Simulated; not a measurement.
# GdCo5: which magnetic order is lowest

A self-consistent run ends on one state, which hangs on the start. Several orders of GdCo5 are therefore started and their energies compared.

Main program and level: unnamed code; PBEsol with U = 3.6 eV on Gd f; plane-wave spin-polarised DFT, collinear, default PAW files, self-consistent single point.

### Step 1. Set-up

Symmetry: P6/mmm, No. 191, hexagonal system. Conventional cell: a = 4.960 Å, b = 4.960 Å, c = 3.989 Å, α = 90.00°, β = 90.00°, γ = 120.00°. Nearest to Gd lie 18 Co at 2.86 to 3.18 Å. Co has 8 Co at 2.46 to 2.48 Å and 4 Gd at 3.18 Å nearest. Co has 9 Co at 2.46 to 2.86 Å and 3 Gd at 2.86 Å nearest. Farther neighbours are not listed.

### Step 2. Start 1: ferro ++++++

The density is converged from the given moments; the state reached depends on that start.

All moments start parallel, the simplest order.

input.yaml reads:

```yaml
crystal:
  lattice:
    - [4.96, 0.0, 0.0]
    - [-2.48, 4.2954860028, 0.0]
    - [0.0, 0.0, 3.989]
  atoms:
    - { symbol: Gd, position: [0.0, 0.0, 0.0], spin: 7.0 }
    - { symbol: Co, position: [0.5, 0.0, 0.5], spin: 2.0 }
    - { symbol: Co, position: [0.5, 0.5, 0.5], spin: 2.0 }
    - { symbol: Co, position: [0.0, 0.5, 0.5], spin: 2.0 }
    - { symbol: Co, position: [0.3333333333, 0.6666666667, 0.0], spin: 2.0 }
    - { symbol: Co, position: [0.6666666667, 0.3333333333, 0.0], spin: 2.0 }
magnetization:
  spin_polarized: true
kpoints:
  mp_grid: { grid: [10, 10, 12] }
hamiltonian:
  xc: pbesol
  hubbard:
    sites: [{ species: Gd, l: f, u_eff: 3.6 }]
    projectors: ortho-atomic
scf:
  occupations: { method: fermi_dirac, width: 0.05 }
  lower_state_search: "off"
checkpoint:
  write: ground.run
  compress: false
  write_wavefunctions: false
  write_every: 100000
output:
  write_density: true
  write_potential: true
  elf: true
  volumetric_format: npy
```

Run with:

```sh
> dft run input.yaml --threads 4 --pin off --max-ram 8192MiB --backend cpu --events-out ev --progress --plain --runs-dir out
```

Numbers of over 12 decimals in the logs are rounded to 6 here.

What it wrote:

```text
Engine: dft, x86_64-unknown-linux-gnu
Pseudopotentials: kind: paw
Pseudopotential: Gd, paw, valence charge 18, recommended cutoff 420 eV (normal), Gd.paw
Pseudopotential: Co, paw, valence charge 17, recommended cutoff 420 eV (normal), Co.paw
Functional definition: PBEsol
  exchange = pbesol_x
  correlation = pbesol_c
Crystal: 6 atoms, lattice volume = 84.988 Å³
Basis set: ecut = 420 eV, 1675 PW (Γ)
Bands: 72, of which v1, the nominal top of the filled ones, is band 52 counted from 1 (51 counted from 0)
Symmetry: 24 space group operations
Space group: P6/mmm (ITA 191), of the structure as read, at distance tolerance 4.4e-5 Å
Magnetic group: BNS 191.233 (UNI 1463), of the structure as read, at distance tolerance 4.4e-5 Å
k-points: 98 of 1200
Non-local potential: Gd, projectors of the file, l = 0: 3, l = 1: 2, l = 2: 2, l = 3: 3
Non-local potential: Co, projectors of the file, l = 0: 3, l = 1: 2, l = 2: 3, l = 3: 1
PAW form: soft (Blöchl's): semilocal exchange-correlation on the pseudo side does not see the compensation charge
PAW frozen core: Gd, regenerated for the run's functional, and the local potential with it (the file was generated under x = pbe(κ = 0.804, μ = 0.219515), c = pbe(β = 0.066725))
PAW frozen core: Co, regenerated for the run's functional, and the local potential with it (the file was generated under x = pbe(κ = 0.804, μ = 0.219515), c = pbe(β = 0.066725))
PAW one-centre angular grid: Gd, 590 points (default); XC on 64 Gauss nodes
PAW one-centre angular grid: Co, 590 points (default); XC on 64 Gauss nodes
Initial density: superposition of atomic densities (chi_scale 0.1, normalization cell, long waves kept (reshape's long-wave potential 0.00 eV rms))
Starting moments: Σ|m| = 17 μB on 6 of 6 sites
Initial wavefunctions: pseudopotential atomic-orbital guess
Functional: x = pbesol(κ = 0.804, μ = 0.123457), c = pbesol(β = 0.046)
SCF iter   1: F=—  HF=-34690.566702 eV  |F-HF|=—  |Δ(HF+E_count)|=         —  Δρ=1.92e-1 (↑1.72e-1 ↓1.92e-1)  dr2=1.08e1  dr2_m=2.19e1  M=15.355 μB ∫|m|=15.417 μB  β_m=0.30  ethr=3.10e-3  ⟨swp⟩=5.4  Hψ=44593  notcnv=0  defer=25
preconditioner: auto → Kerker (q_TF=auto, 2.817 Å⁻¹)  [metal: Δε(μ)=0.004 eV  Ē_g=8.703 eV  σ=0.050 eV  W_gap=0.02  n_scr=26 (ndim 8)  ℏωp=31.5 eV  f_vac=0.000  D(μ)=10.34/eV (n_scr^D=148)]
spin=Collinear: Kerker preconditioning applied to the charge; magnetization (m = ρ↑ − ρ↓) channel mixes plain (no charge-response kernel on spin).
SCF iter   2: F=—  HF=-34691.463553 eV  |F-HF|=—  |Δ(HF+E_count)|=   8.97e-1  Δρ=1.70e-1 (↑1.17e-1 ↓1.70e-1)  dr2=1.31e1  dr2_m=1.29e1  M=14.798 μB ∫|m|=14.977 μB  β_m=0.30  ethr=3.10e-3  ⟨swp⟩=2.3  Hψ=24396  notcnv=0  defer=1311
SCF iter   3: F=—  HF=-34692.463535 eV  |F-HF|=—  |Δ(HF+E_count)|=    1.00e0  Δρ=1.52e-1 (↑8.45e-2 ↓1.52e-1)  dr2=1.52e1  dr2_m=7.89e0  M=14.477 μB ∫|m|=14.715 μB  β_m=0.30  ethr=3.10e-3  ⟨swp⟩=2.3  Hψ=20258  notcnv=0  defer=1353
SCF iter   4: F=—  HF=-34692.461749 eV  |F-HF|=—  |Δ(HF+E_count)|=   1.79e-3  Δρ=6.79e-2 (↑5.84e-2 ↓6.79e-2)  dr2=7.06e-1  dr2_m=2.99e0  M=14.517 μB ∫|m|=14.851 μB  β_m=0.30  ethr=3.10e-3  ⟨swp⟩=2.0  Hψ=17840  notcnv=0  defer=1361
SCF iter   5: F=—  HF=-34692.804938 eV  |F-HF|=—  |Δ(HF+E_count)|=   3.43e-1  Δρ=8.16e-2 (↑4.59e-2 ↓8.16e-2)  dr2=4.24e0  dr2_m=2.30e0  M=14.422 μB ∫|m|=14.847 μB  β_m=0.30  ethr=6.85e-4  ⟨swp⟩=2.6  Hψ=23835  notcnv=0  defer=1371
SCF iter   6: F=—  HF=-34692.837991 eV  |F-HF|=—  |Δ(HF+E_count)|=   3.31e-2  Δρ=4.10e-2 (↑3.47e-2 ↓4.10e-2)  dr2=7.39e-1  dr2_m=9.43e-1  M=14.358 μB ∫|m|=14.833 μB  β_m=0.30  ethr=6.85e-4  ⟨swp⟩=2.1  Hψ=17009  notcnv=0  defer=1363
SCF iter   7: F=—  HF=-34692.845913 eV  |F-HF|=—  |Δ(HF+E_count)|=   7.92e-3  Δρ=2.51e-2 (↑2.48e-2 ↓2.51e-2)  dr2=5.95e-2  dr2_m=4.65e-1  M=14.329 μB ∫|m|=14.851 μB  β_m=0.30  ethr=6.85e-4  ⟨swp⟩=2.0  Hψ=16268  notcnv=0  defer=1363
Mixer restart at iter 7: flushing history
spin-set hold released at iteration 7 (site moments contracting): the magnetisation degrees of freedom join the quasi-Newton model from the next iteration; the mixer history was flushed
SCF iter   8: F=—  HF=-34692.898617 eV  |F-HF|=—  |Δ(HF+E_count)|=   5.27e-2  Δρ=2.40e-2 (↑1.85e-2 ↓2.40e-2)  dr2=4.01e-1  dr2_m=2.54e-1  M=14.344 μB ∫|m|=14.913 μB  β_m=0.49  ethr=5.78e-5  ⟨swp⟩=2.1  Hψ=19389  notcnv=0  defer=1358
SCF iter   9: F=—  HF=-34693.154174 eV  |F-HF|=—  |Δ(HF+E_count)|=   2.56e-1  Δρ=8.49e-2 (↑1.97e-2 ↓8.49e-2)  dr2=7.35e0  dr2_m=9.85e-1  M=14.152 μB ∫|m|=14.774 μB  β_m=0.14  ethr=5.78e-5  ⟨swp⟩=2.9  Hψ=27083  notcnv=0  defer=1358  recentre
[...]
SCF iter  11: F=—  HF=-34692.941082 eV  |F-HF|=—  |Δ(HF+E_count)|=   2.38e-2  Δρ=3.52e-3 (↑1.15e-3 ↓3.52e-3)  dr2=1.02e-2  dr2_m=2.99e-3  M=14.244 μB ∫|m|=14.968 μB  β_m=0.50  ethr=8.54e-6  ⟨swp⟩=2.5  Hψ=24141  notcnv=0  defer=1357
SCF iter  12: F=—  HF=-34692.941301 eV  |F-HF|=—  |Δ(HF+E_count)|=   2.19e-4  Δρ=1.54e-3 (↑2.81e-4 ↓1.54e-3)  dr2=1.40e-3  dr2_m=5.26e-4  M=14.256 μB ∫|m|=14.999 μB  β_m=0.51  ethr=8.54e-6  ⟨swp⟩=1.5  Hψ=14995  notcnv=0  defer=1357
SCF iter  13: F=—  HF=-34692.941459 eV  |F-HF|=—  |Δ(HF+E_count)|=   1.58e-4  Δρ=2.13e-3 (↑8.24e-4 ↓2.13e-3)  dr2=4.81e-3  dr2_m=6.83e-4  M=14.251 μB ∫|m|=15.011 μB  β_m=0.67  ethr=1.36e-6  ⟨swp⟩=2.0  Hψ=17342  notcnv=0  defer=1357  recentre
SCF iter  14: F=—  HF=-34692.941371 eV  |F-HF|=—  |Δ(HF+E_count)|=   8.83e-5  Δρ=1.35e-3 (↑4.20e-4 ↓1.35e-3)  dr2=1.85e-3  dr2_m=2.68e-4  M=14.254 μB ∫|m|=15.012 μB  β_m=0.83  ethr=1.36e-6  ⟨swp⟩=1.0  Hψ=12756  notcnv=0  defer=1357
SCF iter  15: F=—  HF=-34692.941345 eV  |F-HF|=—  |Δ(HF+E_count)|=   2.56e-5  Δρ=4.13e-4 (↑4.63e-5 ↓4.13e-4)  dr2=1.51e-4  dr2_m=3.07e-5  M=14.253 μB ∫|m|=15.017 μB  β_m=0.92  ethr=1.36e-6  ⟨swp⟩=1.0  Hψ=12776  notcnv=0  defer=1357
SCF iter  16: F=—  HF=-34692.941342 eV  |F-HF|=—  |Δ(HF+E_count)|=   3.58e-6  Δρ=2.92e-4 (↑6.39e-5 ↓2.92e-4)  dr2=9.39e-5  dr2_m=1.05e-5  M=14.254 μB ∫|m|=15.019 μB  β_m=0.70  ethr=1.47e-7  ⟨swp⟩=1.4  Hψ=12939  notcnv=0  defer=1357
SCF iter  17: F=—  HF=-34692.941344 eV  |F-HF|=—  |Δ(HF+E_count)|=   2.11e-6  Δρ=3.04e-5 (↑2.01e-5 ↓3.04e-5)  dr2=1.40e-6  dr2_m=7.60e-8  M=14.255 μB ∫|m|=15.020 μB  β_m=0.85  ethr=9.11e-8  ⟨swp⟩=1.0  Hψ=12824  notcnv=0  defer=1357
SCF iter  18: F=—  HF=-34692.941344 eV  |F-HF|=—  |Δ(HF+E_count)|=   3.20e-7  Δρ=1.08e-4 (↑1.76e-5 ↓1.08e-4)  dr2=1.14e-5  dr2_m=1.65e-6  M=14.255 μB ∫|m|=15.021 μB  β_m=0.85  ethr=1.36e-9  ⟨swp⟩=2.1  Hψ=18549  notcnv=0  defer=1357
SCF iter  19: F=—  HF=-34692.941344 eV  |F-HF|=—  |Δ(HF+E_count)|=   3.35e-7  Δρ=3.85e-5 (↑5.75e-6 ↓3.85e-5)  dr2=1.39e-6  dr2_m=2.26e-7  M=14.255 μB ∫|m|=15.021 μB  β_m=0.92  ethr=1.36e-9  ⟨swp⟩=2.0  Hψ=16271  notcnv=0  defer=1357
SCF iter  20: F=-34692.941344 eV  HF=-34692.941344 eV  |F-HF|=6.83e-8  |Δ(HF+E_count)|=   3.23e-8  Δρ=7.92e-6 (↑2.97e-6 ↓7.92e-6)  dr2=7.68e-8  dr2_m=5.33e-9  M=14.255 μB ∫|m|=15.020 μB  ethr=9.71e-11  ⟨swp⟩=8.3  Hψ=47008  notcnv=0
SCF 1 converged in 20 iterations: F = -34692.941344 eV  dr2 = 7.68e-8
  greatest PAW one-centre occupation: 1.001 electrons in one spin orbital (limit 2), on the Co atom at site 5 (counted from 0), in its partial waves of l = 1
SCF converged after 20 iterations
Magnetization: 14.2546 μB (58.6273 up, 44.3727 down)
Absolute magnetization: 15.0214 μB (∫|ρ↑−ρ↓|, with the PAW one-centre terms)
Spin contamination: 0.1858 ħ² per cell (⟨S²⟩ above its minimum at these occupations)
Per-site moments (μB) at R_I (Å): [(6.858316, 1.181259), (1.558253, 1.012783), (1.558253, 1.012783), (1.558253, 1.012783), (1.531336, 1.012783), (1.531336, 1.012783)]
Free energy (F): -34692.941344 eV
Harris-Foulkes:  -34692.941344 eV  (|F-HF|=6.83e-8)
Internal energy: -34692.854834 eV  (E = F + TS)
E sigma→0 (E₀):  -34692.898089 eV
Entropy (-TS):   -0.086510 eV (-14.418 meV/atom)
Fermi energy:    16.409490 eV
--- Per-component energies (eV) ---
  E_band       = -1364.778333
  E_kinetic    = 2673.564827
  E_local      = -17994.034971  (includes V_loc(G=0)·N_el)
  E_nonlocal   = 2568.345691
  E_hartree    = 7608.237172
  E_xc         = -1019.351201
  E_vxc        = -1273.468972  (∫ρ·V_xc dr)
  E_hubbard    = 0.124563  (on-site DFT+U / exact-exchange correction)
  E_vhub       = -12.453710  (the Hubbard potential's part of the band-sum identity)
  E_paw        = -13760.188622  (= ΣΔE_a)
  E_vpaw       = -2543.182958  (= ΣTr[D̂ρ^β])
  E_aug_tail   = 0.000308  (compensation charges beyond the density's cutoff)
  E_ewald      = -14771.155869
  E_core_change = 1.603267  (= ΣΔE_core)
  E_smearing   = -0.086510  (= −TS)
  E_closure    = 0.000000  (closes the sum)
  Σ components = -34692.941344   (vs F -34692.941344, Δ=0.00e0)
--- Band table (eV; the first three rows and the last of 196) ---
  k-point 0 ↑: bands = [... 48 lower, 14.4965, 14.8053, 14.8398, 14.8398, 15.1132, 15.1132, 15.9590, 15.9590, ... 16 higher]
  k-point 1 ↑: bands = [... 48 lower, 14.5835, 14.8033, 14.8416, 14.8416, 15.1241, 15.1241, 15.8777, 15.8777, ... 16 higher]
  k-point 2 ↑: bands = [... 48 lower, 14.7536, 14.7978, 14.8505, 14.8505, 15.1644, 15.1644, 15.6520, 15.6520, ... 16 higher]
  k-point 97 ↓: bands = [... 48 lower, 16.8929, 17.1282, 17.2435, 17.6158, 17.8746, 17.9380, 18.7290, 19.0800, ... 16 higher]
Occupation matrices written to <dir>
```

Run time: 18 s. Hardware: 4 threads of AMD EPYC 9R14 (Zen 4), shared host; peak memory 1.2 GiB; 66 s of CPU time.

Reading the cycles: dr2 is the Hartree energy of the density residual (eV), the measure of convergence; HF is the Harris–Foulkes estimate of the energy, which meets the free energy F at convergence.

Site moment by atom:

| atom | site moment (μB) |
| --- | --- |
| Gd1 | 6.86 |
| Co2 | 1.56 |
| Co3 | 1.56 |
| Co4 | 1.56 |
| Co5 | 1.53 |
| Co6 | 1.53 |

The run ends ferromagnetic, with moments up to 6.86 μB.

Spin density in the ab plane at fractional z = 0.000, with atoms of Gd and Co within 0.2 Å of it.

Values in e/Å³, 14 rows by 14 columns, each cell a mean:
```
 8  2  0  0  0  0  0  0  0  0  0  0  3 10
 2  0  0  0  0  0  0  0  0  0  0  0  2  3
 0  0  0  0  0  0  0  0  0  0  0  0  0  0
 0  0  0  0  1  3  1  0  0  0  0  0  0  0
 0  0  0  1  5  4  1  0  0  0  0  0  0  0
 0  0  0  1  2  1  0  0  0  0  0  0  0  0
 0  0  0  0  0  0  0  0  0  0  0  0  0  0
 0  0  0  0  0  0  0  0  0  1  1  0  0  0
 0  0  0  0  0  0  0  0  1  4  3  0  0  0
 0  0  0  0  0  0  0  0  2  5  1  0  0  0
 0  0  0  0  0  0  0  0  1  1  0  0  0  0
 1  1  1  0  0  0  0  0  0  0  0  0  0  0
 7  5  1  0  0  0  0  0  0  0  0  0  0  2
14  7  1  0  0  0  0  0  0  0  0  0  2  8
```
Columns run along a (5.0 Å), rows up along b (5.0 Å). Atoms in or near the plane, at fractional coordinates: Gd at (0.00, 0.00), Co at (0.33, 0.67), Co at (0.67, 0.33).

Valence density in the ab plane at fractional z = 0.000, with atoms of Gd and Co within 0.2 Å of it. It is the smooth field of the valence electrons, not physical close to the nuclei.

Values in e/Å³, 14 rows by 14 columns, each cell a mean:
```
10  5  1  0  0  0  0  0  0  0  0  2  6 11
 4  1  0  0  0  1  1  0  0  0  0  2  4  6
 1  0  0  0  2  5  3  1  0  0  0  1  2  2
 0  0  0  2 14 24  9  1  0  0  0  0  0  0
 0  0  1  9 40 33  6  1  0  0  0  0  0  0
 0  0  2  9 18  8  1  0  0  0  0  0  0  0
 0  0  1  3  3  1  0  0  0  1  1  1  0  0
 0  0  0  1  0  0  0  0  1  6  9  3  1  0
 0  0  0  0  0  0  0  1  8 33 24  5  1  0
 0  0  0  0  0  0  0  3 18 40 14  2  0  0
 1  1  1  0  0  0  1  3  9  9  2  0  0  0
 3  3  2  1  0  0  0  1  2  1  0  0  0  1
 9  8  3  1  0  0  0  0  0  0  0  0  1  5
13  9  3  1  0  0  0  0  0  0  0  1  4 10
```
Columns run along a (5.0 Å), rows up along b (5.0 Å). Atoms in or near the plane, at fractional coordinates: Gd at (0.00, 0.00), Co at (0.33, 0.67), Co at (0.67, 0.33).

ELF in the ab plane at fractional z = 0.000, with atoms of Gd and Co within 0.2 Å of it. It is the smooth field of the valence electrons, not physical close to the nuclei.

Ten even steps from '_' (0.13) to '@' (0.96), each cell a mean:
```
++%%==__..........____**%%++
##++..______________..**%%%%
--______..--::________==****
______::**@@++..________..__
....__++@@@@==__....________
::__..++%%==....::..______..
::____::::__......__..____..
::..______..::....==++::__..
....____..::..__==@@@@--__..
__________..__::%%@@**..__..
::==--..______::++++::______
##%%##--________..______..==
**##%%==__....____..____++%%
..**##::__..::::::..__--##++
```
Columns run along a (5.0 Å), rows up along b (5.0 Å). Atoms in or near the plane, at fractional coordinates: Gd at (0.00, 0.00), Co at (0.33, 0.67), Co at (0.67, 0.33).

### Step 3. Start 2: ferri ++++−−

Opposed moments come next; the k mesh has the same density, so that energies compare.

input.yaml, the sections that differ from step 2:

```yaml
crystal:
  lattice:
    - [4.96, 0.0, 0.0]
    - [-2.48, 4.2954860028, 0.0]
    - [0.0, 0.0, 3.989]
  atoms:
    - { symbol: Gd, position: [0.0, 0.0, 0.0], spin: 7.0 }
    - { symbol: Co, position: [0.5, 0.0, 0.5], spin: 2.0 }
    - { symbol: Co, position: [0.5, 0.5, 0.5], spin: 2.0 }
    - { symbol: Co, position: [0.0, 0.5, 0.5], spin: 2.0 }
    - { symbol: Co, position: [0.3333333333, 0.6666666667, 0.0], spin: -2.0 }
    - { symbol: Co, position: [0.6666666667, 0.3333333333, 0.0], spin: -2.0 }
# magnetization, kpoints, hamiltonian, scf, checkpoint: as in step 2
# output: removed
```

What it wrote:

```text
[...]
Crystal: 6 atoms, lattice volume = 84.988 Å³
Basis set: ecut = 420 eV, 1675 PW (Γ)
Bands: 72, of which v1, the nominal top of the filled ones, is band 52 counted from 1 (51 counted from 0)
Symmetry: 24 space group operations
[...]
k-points: 98 of 1200
[...]
Starting moments: Σ|m| = 17 μB on 6 of 6 sites
[...]
SCF iter   1: F=—  HF=-34690.118438 eV  |F-HF|=—  |Δ(HF+E_count)|=         —  Δρ=1.98e-1 (↑1.81e-1 ↓1.98e-1)  dr2=1.37e1  dr2_m=2.32e1  M=9.935 μB ∫|m|=14.625 μB  β_m=0.30  ethr=3.10e-3  ⟨swp⟩=5.3  Hψ=45032  notcnv=0  defer=154
[...]
SCF iter  83: F=—  HF=-34692.250695 eV  |F-HF|=—  |Δ(HF+E_count)|=   6.00e-4  Δρ=1.60e-3 (↑1.60e-3 ↓7.98e-4)  dr2=9.18e-4  dr2_m=8.23e-4  M=7.863 μB ∫|m|=8.780 μB  ethr=9.77e-9  ⟨swp⟩=2.2  Hψ=47353  notcnv=0
[...]
iteration 83: the SCF's residuals had fallen too slowly under its mixing. It goes on by minimising its free energy, and can end on another state than longer mixing would; under `scf.algorithm: density_mixing` no SCF does so, but by `scf.convergence.dm_fallback`
SCF iter  84: F=—  HF=-34693.071124 eV  |F-HF|=—  |Δ(HF+E_count)|=   8.20e-1  Δρ=5.77e-2 (↑3.53e-2 ↓5.77e-2)  dr2=4.24e0  dr2_m=6.35e-1  M=13.632 μB ∫|m|=14.069 μB  ethr=9.77e-9  ⟨swp⟩=7.0  Hψ=107094  notcnv=0
[...]
SCF iter  89: F=-34692.941344 eV  HF=-34692.941344 eV  |F-HF|=3.13e-10  |Δ(HF+E_count)|=  1.38e-10  Δρ=2.85e-6 (↑2.85e-6 ↓2.27e-6)  dr2=9.00e-10  dr2_m=4.78e-9  M=14.255 μB ∫|m|=15.020 μB  ethr=1.00e-12  ⟨swp⟩=2.7  Hψ=53855  notcnv=0
SCF 1 converged in 89 iterations: F = -34692.941344 eV  dr2 = 9.00e-10
[...]
SCF converged after 89 iterations
Magnetization: 14.2546 μB (58.6273 up, 44.3727 down)
Absolute magnetization: 15.0213 μB (∫|ρ↑−ρ↓|, with the PAW one-centre terms)
[...]
Per-site moments (μB) at R_I (Å): [(6.858322, 1.181259), (1.558219, 1.012783), (1.558219, 1.012783), (1.558219, 1.012783), (1.531368, 1.012783), (1.531368, 1.012783)]
Free energy (F): -34692.941344 eV
[...]
Internal energy: -34692.854833 eV  (E = F + TS)
E sigma→0 (E₀):  -34692.898089 eV
Entropy (-TS):   -0.086511 eV (-14.418 meV/atom)
Fermi energy:    16.409512 eV
[...]
--- Band table (eV; the first three rows and the last of 196) ---
  k-point 0 ↑: bands = [... 48 lower, 14.4965, 14.8054, 14.8399, 14.8399, 15.1133, 15.1133, 15.9590, 15.9590, ... 16 higher]
  k-point 1 ↑: bands = [... 48 lower, 14.5835, 14.8034, 14.8416, 14.8416, 15.1241, 15.1241, 15.8777, 15.8777, ... 16 higher]
  k-point 2 ↑: bands = [... 48 lower, 14.7537, 14.7978, 14.8506, 14.8506, 15.1644, 15.1644, 15.6521, 15.6521, ... 16 higher]
  k-point 97 ↓: bands = [... 48 lower, 16.8929, 17.1283, 17.2436, 17.6158, 17.8746, 17.9381, 18.7290, 19.0800, ... 16 higher]
Occupation matrices written to <dir>
```

The job ended after 3.1 min (4 threads; peak memory 4 GiB; 12 min of CPU time).

Site moment by atom:

| atom | site moment (μB) |
| --- | --- |
| Gd1 | 6.86 |
| Co2 | 1.56 |
| Co3 | 1.56 |
| Co4 | 1.56 |
| Co5 | 1.53 |
| Co6 | 1.53 |

The run ends ferromagnetic, with moments up to 6.86 μB; some typed moments turned over.

### Step 4. Order 3, typed as antiferro q=(1/2,0,0) +−+−+−−++−+−

Wavevectors q are in fractions of the reciprocal vectors of the first cell as typed.

The cell is doubled to 12 atoms to hold this order.

input.yaml, the sections that differ from step 3:

```yaml
crystal:
  lattice:
    - [9.92, 0.0, 0.0]
    - [-2.48, 4.2954860028, 0.0]
    - [0.0, 0.0, 3.989]
  atoms:
    - { symbol: Gd, position: [0.0, 0.0, 0.0], spin: 7.0 }
    - { symbol: Gd, position: [0.5, 0.0, 0.0], spin: -7.0 }
    - { symbol: Co, position: [0.25, 0.0, 0.5], spin: 2.0 }
    - { symbol: Co, position: [0.75, 0.0, 0.5], spin: -2.0 }
    - { symbol: Co, position: [0.25, 0.5, 0.5], spin: 2.0 }
    - { symbol: Co, position: [0.75, 0.5, 0.5], spin: -2.0 }
    - { symbol: Co, position: [0.0, 0.5, 0.5], spin: -2.0 }
    - { symbol: Co, position: [0.5, 0.5, 0.5], spin: 2.0 }
    - { symbol: Co, position: [0.1666666666, 0.6666666667, 0.0], spin: 2.0 }
    - { symbol: Co, position: [0.6666666666, 0.6666666667, 0.0], spin: -2.0 }
    - { symbol: Co, position: [0.3333333334, 0.3333333333, 0.0], spin: 2.0 }
    - { symbol: Co, position: [0.8333333333, 0.3333333333, 0.0], spin: -2.0 }
kpoints:
  mp_grid: { grid: [5, 10, 12] }
# magnetization, hamiltonian, scf, checkpoint: as in step 3
```

What it wrote:

```text
[...]
Crystal: 12 atoms, lattice volume = 169.976 Å³
Basis set: ecut = 420 eV, 3333 PW (Γ)
Bands: 144, of which v1, the nominal top of the filled ones, is band 103 counted from 1 (102 counted from 0)
Symmetry: 4 space group operations
[...]
k-points: 126 of 600 (time reversal used)
[...]
Starting moments: Σ|m| = 34 μB on 12 of 12 sites
[...]
Free energy (F): -69385.394144 eV
[...]
Internal energy: -69385.210371 eV  (E = F + TS)
E sigma→0 (E₀):  -69385.302258 eV
Entropy (-TS):   -0.183773 eV (-15.314 meV/atom)
Fermi energy:    16.304853 eV
[...]
Occupation matrices written to <dir>
[key lines of the parts left out:]
SCF converged after 39 iterations
Magnetization: -0.0001 μB (103.0000 up, 103.0000 down)
```

It took 4.5 min on 4 threads; peak memory 5 GiB.

Site moment by atom:

| atom | site moment (μB) |
| --- | --- |
| Gd1 | 7.02 |
| Gd2 | -7.02 |
| Co3 | 1.44 |
| Co4 | -1.44 |
| Co5 | 1.44 |
| Co6 | -1.44 |
| Co7 | -1.00 |
| Co8 | 1.00 |
| Co9 | 1.36 |
| Co10 | -1.36 |
| Co11 | 1.50 |
| Co12 | -1.50 |

The run ends antiferromagnetic, with moments up to 7.02 μB, 40.7 meV an atom above the first run in free energy.

(Part 1 of 2 ends here.)

[Logs and program files are shortened in this print: banners, set-up blocks, solver, clock and traceback lines can be left out without a mark of their own.]

[Logs are printed without paths, hosts, clocks, repeated set-up lines and the standing remarks that a program may print on its own settings, such as how far it seeks lower states.]

[Hosts, paths, dates, database ids (printed as entryN), source tags and the programs' standing remarks are cut or masked in the printed files.]

[Where a cell is said to come from a database of computed structures, the database is the Materials Project.]
